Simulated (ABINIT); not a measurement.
## CuCl (Nantokite): changed settings of a GW run in ABINIT

Aim: change inputs of a GW run on CuCl (Nantokite) and see what moves.

Method: PBE and many-body steps on it, plane waves, in ABINIT 10.8.3.

The database entry behind the starting cell differs from later determinations by our own check (0.1 to 0.3 % short, probably kX units), so it need not match the best structure at ambient conditions.

In doubt: a PseudoDojo file used here is known to give poor structures and forces, which bears on pressures, cells, forces and phonons.

## Step 1: Starting point

It takes space group F-43m (No. 216, cubic). Conventional cell: a = 5.406 Å, b = 5.406 Å, c = 5.406 Å, α = 90.00°, β = 90.00°, γ = 90.00°. Cu has 4 Cl at 2.34 Å nearest. Cl has 4 Cu at 2.34 Å nearest. Farther neighbours and most contacts between anions are not listed.

The cell and positions come from the Crystallography Open Database and are kept as given unless a step says otherwise.

## Step 2: Screening, 4×4×4 mesh, 86 bands, screening to 163.3 eV

This step: ABINIT 10.8.3; RPA screening on PBE, plane waves, norm-conserving pseudopotentials.

The RPA dielectric matrix is built and inverted for each q.

Input file run.abi:

```
acell 3*1.0 Angstrom
rprim 
  -0.000000000000 2.702850000000 2.702850000000
  2.702850000000 -0.000000000000 2.702850000000
  2.702850000000 2.702850000000 -0.000000000000
ntypat 2
znucl 29 17
natom 2
typat 1 2
xred 
  0.000000000000 0.000000000000 0.000000000000
  0.250000000000 0.250000000000 0.250000000000
pp_dirpath "pseudos"
pseudos "Cu.upf, Cl.upf"
ecut 42
ngkpt 4 4 4
nshiftk 1
shiftk 0 0 0
kptopt 1
chksymbreak 0
istwfk *1
occopt 1
irdwfk 1
optdriver 3
nband 86
ecuteps 6
inclvkb 2
awtr 1
symchi 1
indata_prefix "in"
outdata_prefix "out"
tmpdata_prefix "tmp"
```

Launch:

```sh
$ OMP_NUM_THREADS=1 mpirun -n 4 abinit run.abi > log
```

Output:

```text
.Version 10.8.3 of ABINIT. v10.8.2 released Aug 2026.

 Symmetries : space group F-4 3 m (#216); Bravais cF (face-center cubic)
[... echo of the input left out ...]
== DATASET  1 ==================================================================
-   mpi_nproc: 4, omp_nthreads: 1 (-1 if OMP is not activated)

--- !DatasetInfo
iteration_state: {dtset: 1, }
dimensions: {natom: 2, nkpt: 8, mband: 86, nsppol: 1, nspinor: 1, nspden: 1, mpw: 3490, }
cutoff_energies: {ecut:  42.0, pawecutdg:  -1.0, }
electrons: {nelect:   2.60000000E+01, charge:   0.00000000E+00, occopt:   1.00000000E+00, tsmear:   1.00000000E-02, }

 SCREENING: Calculation of the susceptibility and dielectric matrices

 Based on a program developped by R.W. Godby, V. Olevano, G. Onida, and L. Reining.
 Incorporated in ABINIT by V. Olevano, G.-M. Rignanese, and M. Torrent.
.Using double precision arithmetic ; gwpc =  8

[... cell and pseudopotentials left out ...]
--------------------------------------------------------------------------------

 ==== K-mesh for the wavefunctions ====
 Number of points in the irreducible wedge :     8
[... list of points left out ...]
 Together with 24 symmetry operations and time-reversal symmetry
 yields    64 points in the full Brillouin Zone.

 ==== Q-mesh for the screening function ====
 Number of points in the irreducible wedge :     8
[... list of points left out ...]
 Together with 24 symmetry operations and time-reversal symmetry
 yields    64 points in the full Brillouin Zone.

 setmesh: FFT mesh size selected  =    30x   30x   30
          total number of points  =        27000

 vcoul_init : cutoff-mode = AUXILIARY_FUNCTION
 q-points for optical limit:   1
     1)      0.000010    0.000020    0.000030

- screening: taking advantage of time-reversal symmetry
- Maximum band index for partially occupied states nbvw = 13
- Remaining bands to be divided among processors   nbcw = 73
- Number of bands treated by each node ~18

 Number of electrons calculated from density =   26.0000; Expected =   26.0000
 average of density, n =  0.097562
 r_s =    1.3475
 omega_plasma =   30.1298 [eV]

 calculating chi0 at frequencies [eV] :
  1    0.000000E+00    0.000000E+00
  2    0.000000E+00    3.012979E+01

--------------------------------------------------------------------------------
  q-point number  1        q = ( 0.000000, 0.000000, 0.000000) [r.l.u.]
--------------------------------------------------------------------------------
[... chi0 elements left out ...]
 For q-point:  0.000010 0.000020 0.000030
  dielectric constant =  15.0208
  dielectric constant without local fields =  15.4055

  Average fulfillment of the sum rule on Im[epsilon] for q-point    1 :     43.48  [%]
[... wings left out ...]
  q-point number  2        q = ( 0.250000, 0.000000, 0.000000) [r.l.u.]
--------------------------------------------------------------------------------
[... chi0 elements left out ...]
  Average fulfillment of the sum rule on Im[epsilon] for q-point    2 :     52.36  [%]

 [... 6 further q-points ...]
```

Wall time 26 s (4 MPI ranks of Intel Xeon 6975P-C (Granite Rapids), shared host); peak memory 0.82 GiB; 1.7 min of CPU time.

This step gave:

| Item | Value |
| --- | --- |
| ε∞ with local fields, on this mesh, along the program's q direction | 15.02 |
| the same without local fields | 15.41 |
| plasma frequency | 30.13 eV |
| plane waves in the screening matrix | 169 |

Local fields lower ε∞ by 2 %. On a Γ-centred mesh this coarse the value itself is usually too large, while a short band sum pulls it down.

## Step 3: Base

The self-energy is evaluated for the states that the input lists, and the levels follow from it, in one-shot runs by the linearised quasiparticle equation.

This step: G0W0 on PBE, plane waves, norm-conserving pseudopotentials.

Edit run.abi of step 2 so:

```diff
@@ -23,8 +23,15 @@
 irdwfk 1
-optdriver 3
+optdriver 4
 nband 86
+gwcalctyp 0
+ecutsigx 42
+symsigma 1
+nkptgw 1
+kptgw 
+  0.0000000000 0.0000000000 0.0000000000
+bdgw 
+  11 17
 ecuteps 6
-inclvkb 2
-awtr 1
-symchi 1
+irdscr 1
+ppmodel 1
 indata_prefix "in"
```

Output:

```text
.Version 10.8.3 of ABINIT. v10.8.2 released Aug 2026.

 Symmetries : space group F-4 3 m (#216); Bravais cF (face-center cubic)
[... echo of the input left out ...]
== DATASET  1 ==================================================================
-   mpi_nproc: 4, omp_nthreads: 1 (-1 if OMP is not activated)

--- !DatasetInfo
iteration_state: {dtset: 1, }
dimensions: {natom: 2, nkpt: 8, mband: 86, nsppol: 1, nspinor: 1, nspden: 1, mpw: 3490, }
cutoff_energies: {ecut:  42.0, pawecutdg:  -1.0, }
electrons: {nelect:   2.60000000E+01, charge:   0.00000000E+00, occopt:   1.00000000E+00, tsmear:   1.00000000E-02, }

 SIGMA: Calculation of the GW corrections

 Based on a program developped by R.W. Godby, V. Olevano, G. Onida, and L. Reining.
 Incorporated in ABINIT by V. Olevano, G.-M. Rignanese, and M. Torrent.
.Using double precision arithmetic ; gwpc =  8

[... cell and pseudopotentials left out ...]
--------------------------------------------------------------------------------

 ==== K-mesh for the wavefunctions ====
 Number of points in the irreducible wedge :     8
[... list of points left out ...]
 Together with 24 symmetry operations and time-reversal symmetry
 yields    64 points in the full Brillouin Zone.

 ==== Q-mesh for screening function ====
 Number of points in the irreducible wedge :     8
[... list of points left out ...]
 Together with 24 symmetry operations and time-reversal symmetry
 yields    64 points in the full Brillouin Zone.

 vcoul_init : cutoff-mode = AUXILIARY_FUNCTION
 q-points for optical limit:   1
     1)      0.000010    0.000020    0.000030
 setmesh: FFT mesh size selected  =    45x   45x   45
          total number of points  =        91125

 Number of electrons calculated from density =   26.0000; Expected =   26.0000
 average of density, n =  0.097562
 r_s =    1.3475
 omega_plasma =   30.1298 [eV]

 === KS Band Gaps ===
  >>>> For spin  1
   Minimum direct gap =   0.5332 [eV], located at k-point      :   0.0000  0.0000  0.0000
   Fundamental gap    =   0.5332 [eV], Top of valence bands at :   0.0000  0.0000  0.0000
                                       Bottom of conduction at :   0.0000  0.0000  0.0000
 SIGMA fundamental parameters:
 PLASMON POLE MODEL  1
 number of plane-waves for SigmaX                 3479
 number of plane-waves for SigmaC and W            169
 number of plane-waves for wavefunctions          3479
 number of bands                                    86
 number of independent spin polarizations            1
 number of spinorial components                      1
 number of k-points in IBZ                           8
 number of q-points in IBZ                           8
 number of symmetry operations                      24
 number of k-points in BZ                           64
 number of q-points in BZ                           64
 number of frequencies for dSigma/dE                 9
 frequency step for dSigma/dE [eV]                0.25
 number of omega for Sigma on real axis              0
 max omega for Sigma on real axis  [eV]           0.00
 zcut for avoiding poles [eV]                     0.10

 EPSILON^-1 parameters (SCR file):
 dimension of the eps^-1 matrix on file            169
 dimension of the eps^-1 matrix used               169
 number of plane-waves for wavefunctions          3479
 number of bands                                    86
 number of q-points in IBZ                           8
 number of frequencies                               2
 number of real frequencies                          1
 number of imag frequencies                          1

 matrix elements of self-energy operator (all in [eV])

 Perturbative Calculation

--- !SelfEnergy_ee
iteration_state: {dtset: 1, }
kpoint     : [   0.000,    0.000,    0.000, ]
spin       : 1
KS_gap     :    0.533
QP_gap     :    1.104
Delta_QP_KS:    0.571
data: !SigmaeeData |
     Band     E0 <VxcDFT>   SigX SigC(E0)      Z dSigC/dE  Sig(E)    E-E0       E
       11   4.477 -28.892 -35.810   6.406   0.744  -0.345 -29.273  -0.381   4.096
       12   4.477 -28.892 -35.810   6.406   0.744  -0.345 -29.273  -0.381   4.096
       13   4.477 -28.892 -35.810   6.406   0.744  -0.345 -29.273  -0.381   4.096
       14   5.010 -10.297  -5.901  -4.163   0.814  -0.228 -10.107   0.190   5.200
       15  11.118 -11.248  -5.973  -4.526   0.808  -0.237 -10.643   0.605  11.724
       16  11.118 -11.248  -5.973  -4.526   0.808  -0.237 -10.643   0.605  11.724
       17  11.118 -11.248  -5.973  -4.526   0.808  -0.237 -10.643   0.605  11.724

== END DATASET(S) ==============================================================
================================================================================

 -outvars: echo values of variables after computation  --------
           etotal      0.0000000000E+00
            nband          86
             nkpt           8
          spgroup         216
 [... the other variables as echoed above ...]

 Calculation completed.
```

Run time: 5.8 s. Hardware: 4 MPI ranks; peak memory 0.75 GiB; 22 s of CPU time.

Numbers from this step:

```yaml
g0w0_gap_on_the_points_computed: 1.104 eV
starting_gap_on_the_mesh: 0.5333 eV
k_of_the_valence_top: 0, 0, 0
k_of_the_conduction_bottom: 0, 0, 0
z_at_the_valence_top: 0.744
z_at_the_conduction_bottom: 0.814
least_direct_g0w0_gap_on_the_computed_points: 1.104 eV
```

The gap on the mesh goes from 0.53 eV to 1.10 eV, a correction of +0.57 eV.

## Step 4: No symmetry in the self-energy

Edit run.abi of step 3 so:

```diff
@@ -27,3 +27,3 @@
 ecutsigx 42
-symsigma 1
+symsigma 0
 nkptgw 1
```

Output:

```text
.Version 10.8.3 of ABINIT. v10.8.2 released Aug 2026.

 Symmetries : space group F-4 3 m (#216); Bravais cF (face-center cubic)
[... echo of the input left out ...]
== DATASET  1 ==================================================================
-   mpi_nproc: 4, omp_nthreads: 1 (-1 if OMP is not activated)

--- !DatasetInfo
iteration_state: {dtset: 1, }
dimensions: {natom: 2, nkpt: 8, mband: 86, nsppol: 1, nspinor: 1, nspden: 1, mpw: 3490, }
cutoff_energies: {ecut:  42.0, pawecutdg:  -1.0, }
electrons: {nelect:   2.60000000E+01, charge:   0.00000000E+00, occopt:   1.00000000E+00, tsmear:   1.00000000E-02, }

 SIGMA: Calculation of the GW corrections

 Based on a program developped by R.W. Godby, V. Olevano, G. Onida, and L. Reining.
 Incorporated in ABINIT by V. Olevano, G.-M. Rignanese, and M. Torrent.
.Using double precision arithmetic ; gwpc =  8

[... cell and pseudopotentials left out ...]
--------------------------------------------------------------------------------

 ==== K-mesh for the wavefunctions ====
 Number of points in the irreducible wedge :     8
[... list of points left out ...]
 Together with 24 symmetry operations and time-reversal symmetry
 yields    64 points in the full Brillouin Zone.

 ==== Q-mesh for screening function ====
 Number of points in the irreducible wedge :     8
[... list of points left out ...]
 Together with 24 symmetry operations and time-reversal symmetry
 yields    64 points in the full Brillouin Zone.

 vcoul_init : cutoff-mode = AUXILIARY_FUNCTION
 q-points for optical limit:   1
     1)      0.000010    0.000020    0.000030
 setmesh: FFT mesh size selected  =    45x   45x   45
          total number of points  =        91125

 Number of electrons calculated from density =   26.0000; Expected =   26.0000
[...]
number of q-points in BZ                           64
 number of frequencies for dSigma/dE                 9
 frequency step for dSigma/dE [eV]                0.25
 number of omega for Sigma on real axis              0
 max omega for Sigma on real axis  [eV]           0.00
 zcut for avoiding poles [eV]                     0.10

 EPSILON^-1 parameters (SCR file):
 dimension of the eps^-1 matrix on file            169
 dimension of the eps^-1 matrix used               169
 number of plane-waves for wavefunctions          3479
 number of bands                                    86
 number of q-points in IBZ                           8
 number of frequencies                               2
 number of real frequencies                          1
 number of imag frequencies                          1

 matrix elements of self-energy operator (all in [eV])

 Perturbative Calculation

--- !SelfEnergy_ee
iteration_state: {dtset: 1, }
kpoint     : [   0.000,    0.000,    0.000, ]
spin       : 1
KS_gap     :    0.533
QP_gap     :    1.104
Delta_QP_KS:    0.571
data: !SigmaeeData |
     Band     E0 <VxcDFT>   SigX SigC(E0)      Z dSigC/dE  Sig(E)    E-E0       E
       11   4.477 -28.892 -35.810   6.406   0.744  -0.345 -29.273  -0.381   4.096
       12   4.477 -28.892 -35.810   6.406   0.744  -0.345 -29.273  -0.381   4.096
       13   4.477 -28.892 -35.810   6.406   0.744  -0.345 -29.273  -0.381   4.096
       14   5.010 -10.297  -5.901  -4.163   0.814  -0.228 -10.107   0.190   5.200
       15  11.118 -11.248  -5.973  -4.526   0.808  -0.237 -10.643   0.605  11.724
       16  11.118 -11.248  -5.973  -4.526   0.808  -0.237 -10.643   0.605  11.723
       17  11.118 -11.248  -5.973  -4.526   0.808  -0.237 -10.643   0.606  11.724

== END DATASET(S) ==============================================================
================================================================================

 -outvars: echo values of variables after computation  --------
           etotal      0.0000000000E+00
            nband          86
             nkpt           8
          spgroup         216
 [... the other variables as echoed above ...]

 Calculation completed.
```

Elapsed: 21 s, on 4 MPI ranks; peak memory 0.75 GiB.

This step gave:

| Item | Value |
| --- | --- |
| G0W0 gap on the points computed | 1.104 eV |
| starting gap on the mesh | 0.5333 eV |
| k of the valence top | 0, 0, 0 |
| k of the conduction bottom | 0, 0, 0 |
| Z at the valence top | 0.744 |
| Z at the conduction bottom | 0.814 |
| least direct G0W0 gap on the computed points | 1.104 eV |

Against G0W0 in ABINIT (4×4×4 mesh, 86 bands, screening to 163.3 eV, Godby-Needs plasmon pole), the gap moves by +0.000 eV.

## Step 5: Scissors in G

Edit run.abi of step 4 so:

```diff
@@ -27,3 +27,3 @@
 ecutsigx 42
-symsigma 0
+symsigma 1
 nkptgw 1
@@ -36,2 +36,3 @@
 ppmodel 1
+mbpt_sciss 0.5 eV
 indata_prefix "in"
```

Output:

```text
.Version 10.8.3 of ABINIT. v10.8.2 released Aug 2026.

 Symmetries : space group F-4 3 m (#216); Bravais cF (face-center cubic)
[... echo of the input left out ...]
== DATASET  1 ==================================================================
-   mpi_nproc: 4, omp_nthreads: 1 (-1 if OMP is not activated)

--- !DatasetInfo
iteration_state: {dtset: 1, }
dimensions: {natom: 2, nkpt: 8, mband: 86, nsppol: 1, nspinor: 1, nspden: 1, mpw: 3490, }
cutoff_energies: {ecut:  42.0, pawecutdg:  -1.0, }
electrons: {nelect:   2.60000000E+01, charge:   0.00000000E+00, occopt:   1.00000000E+00, tsmear:   1.00000000E-02, }

 SIGMA: Calculation of the GW corrections

 Based on a program developped by R.W. Godby, V. Olevano, G. Onida, and L. Reining.
 Incorporated in ABINIT by V. Olevano, G.-M. Rignanese, and M. Torrent.
.Using double precision arithmetic ; gwpc =  8

[... cell and pseudopotentials left out ...]
--------------------------------------------------------------------------------

 ==== K-mesh for the wavefunctions ====
 Number of points in the irreducible wedge :     8
[... list of points left out ...]
 Together with 24 symmetry operations and time-reversal symmetry
 yields    64 points in the full Brillouin Zone.

 ==== Q-mesh for screening function ====
 Number of points in the irreducible wedge :     8
[... list of points left out ...]
 Together with 24 symmetry operations and time-reversal symmetry
 yields    64 points in the full Brillouin Zone.

 vcoul_init : cutoff-mode = AUXILIARY_FUNCTION
 q-points for optical limit:   1
     1)      0.000010    0.000020    0.000030
 setmesh: FFT mesh size selected  =    45x   45x   45
          total number of points  =        91125

 Number of electrons calculated from density =   26.0000; Expected =   26.0000
[...]
number of frequencies for dSigma/dE                 9
 frequency step for dSigma/dE [eV]                0.25
 number of omega for Sigma on real axis              0
 max omega for Sigma on real axis  [eV]           0.00
 zcut for avoiding poles [eV]                     0.10
 scissor energy [eV]                              0.50

 EPSILON^-1 parameters (SCR file):
 dimension of the eps^-1 matrix on file            169
 dimension of the eps^-1 matrix used               169
 number of plane-waves for wavefunctions          3479
 number of bands                                    86
 number of q-points in IBZ                           8
 number of frequencies                               2
 number of real frequencies                          1
 number of imag frequencies                          1

 matrix elements of self-energy operator (all in [eV])

 Perturbative Calculation

--- !SelfEnergy_ee
iteration_state: {dtset: 1, }
kpoint     : [   0.000,    0.000,    0.000, ]
spin       : 1
KS_gap     :    0.533
QP_gap     :    1.173
Delta_QP_KS:    0.639
data: !SigmaeeData |
     Band     E0 <VxcDFT>   SigX SigC(E0)      Z dSigC/dE  Sig(E)    E-E0       E
       11   4.477 -28.892 -35.810   6.422   0.744  -0.344 -29.261  -0.369   4.108
       12   4.477 -28.892 -35.810   6.422   0.744  -0.344 -29.261  -0.369   4.108
       13   4.477 -28.892 -35.810   6.422   0.744  -0.344 -29.261  -0.369   4.108
       14   5.010 -10.297  -5.901  -4.178   0.815  -0.227 -10.027   0.270   5.280
       15  11.118 -11.248  -5.973  -4.537   0.809  -0.237 -10.556   0.692  11.810
       16  11.118 -11.248  -5.973  -4.537   0.809  -0.237 -10.556   0.692  11.810
       17  11.118 -11.248  -5.973  -4.537   0.809  -0.237 -10.556   0.692  11.810

== END DATASET(S) ==============================================================
================================================================================

 -outvars: echo values of variables after computation  --------
           etotal      0.0000000000E+00
            nband          86
             nkpt           8
          spgroup         216
 [... the other variables as echoed above ...]

 Calculation completed.
```

The job ended after 4.6 s (4 MPI ranks; peak memory 0.59 GiB).

Numbers from this step:

```
G0W0 gap on the points computed              : 1.172 eV
starting gap on the mesh                     : 0.5333 eV
k of the valence top                         : 0, 0, 0
k of the conduction bottom                   : 0, 0, 0
Z at the valence top                         : 0.744
Z at the conduction bottom                   : 0.815
least direct G0W0 gap on the computed points : 1.172 eV
```

[end of part 1 of 2]

[Paths, hosts, dates, memory and timing lines, banners, echoed tables and standing remarks are left out of the program output.]

[Logs are printed without paths, hosts, clocks, repeated set-up lines and the standing remarks that a program may print on its own settings, such as how far it seeks lower states.]

[Runs of the session that timed out or met a known fault of the program may be left out.]

[Hosts, paths, dates, database ids (printed as entryN), source tags and the programs' standing remarks are cut or masked in the printed files.]

[G0W0 gaps are taken among the corrected bands and points alone; a level outside them can change the order at an edge.]

[Where the unnamed code stands beside ABINIT at settings called matched, ABINIT's density can come from a denser mesh and the files from another edition; pairs whose starting gaps differed by over 0.03 eV were left out, so agreement reads better than it is.]
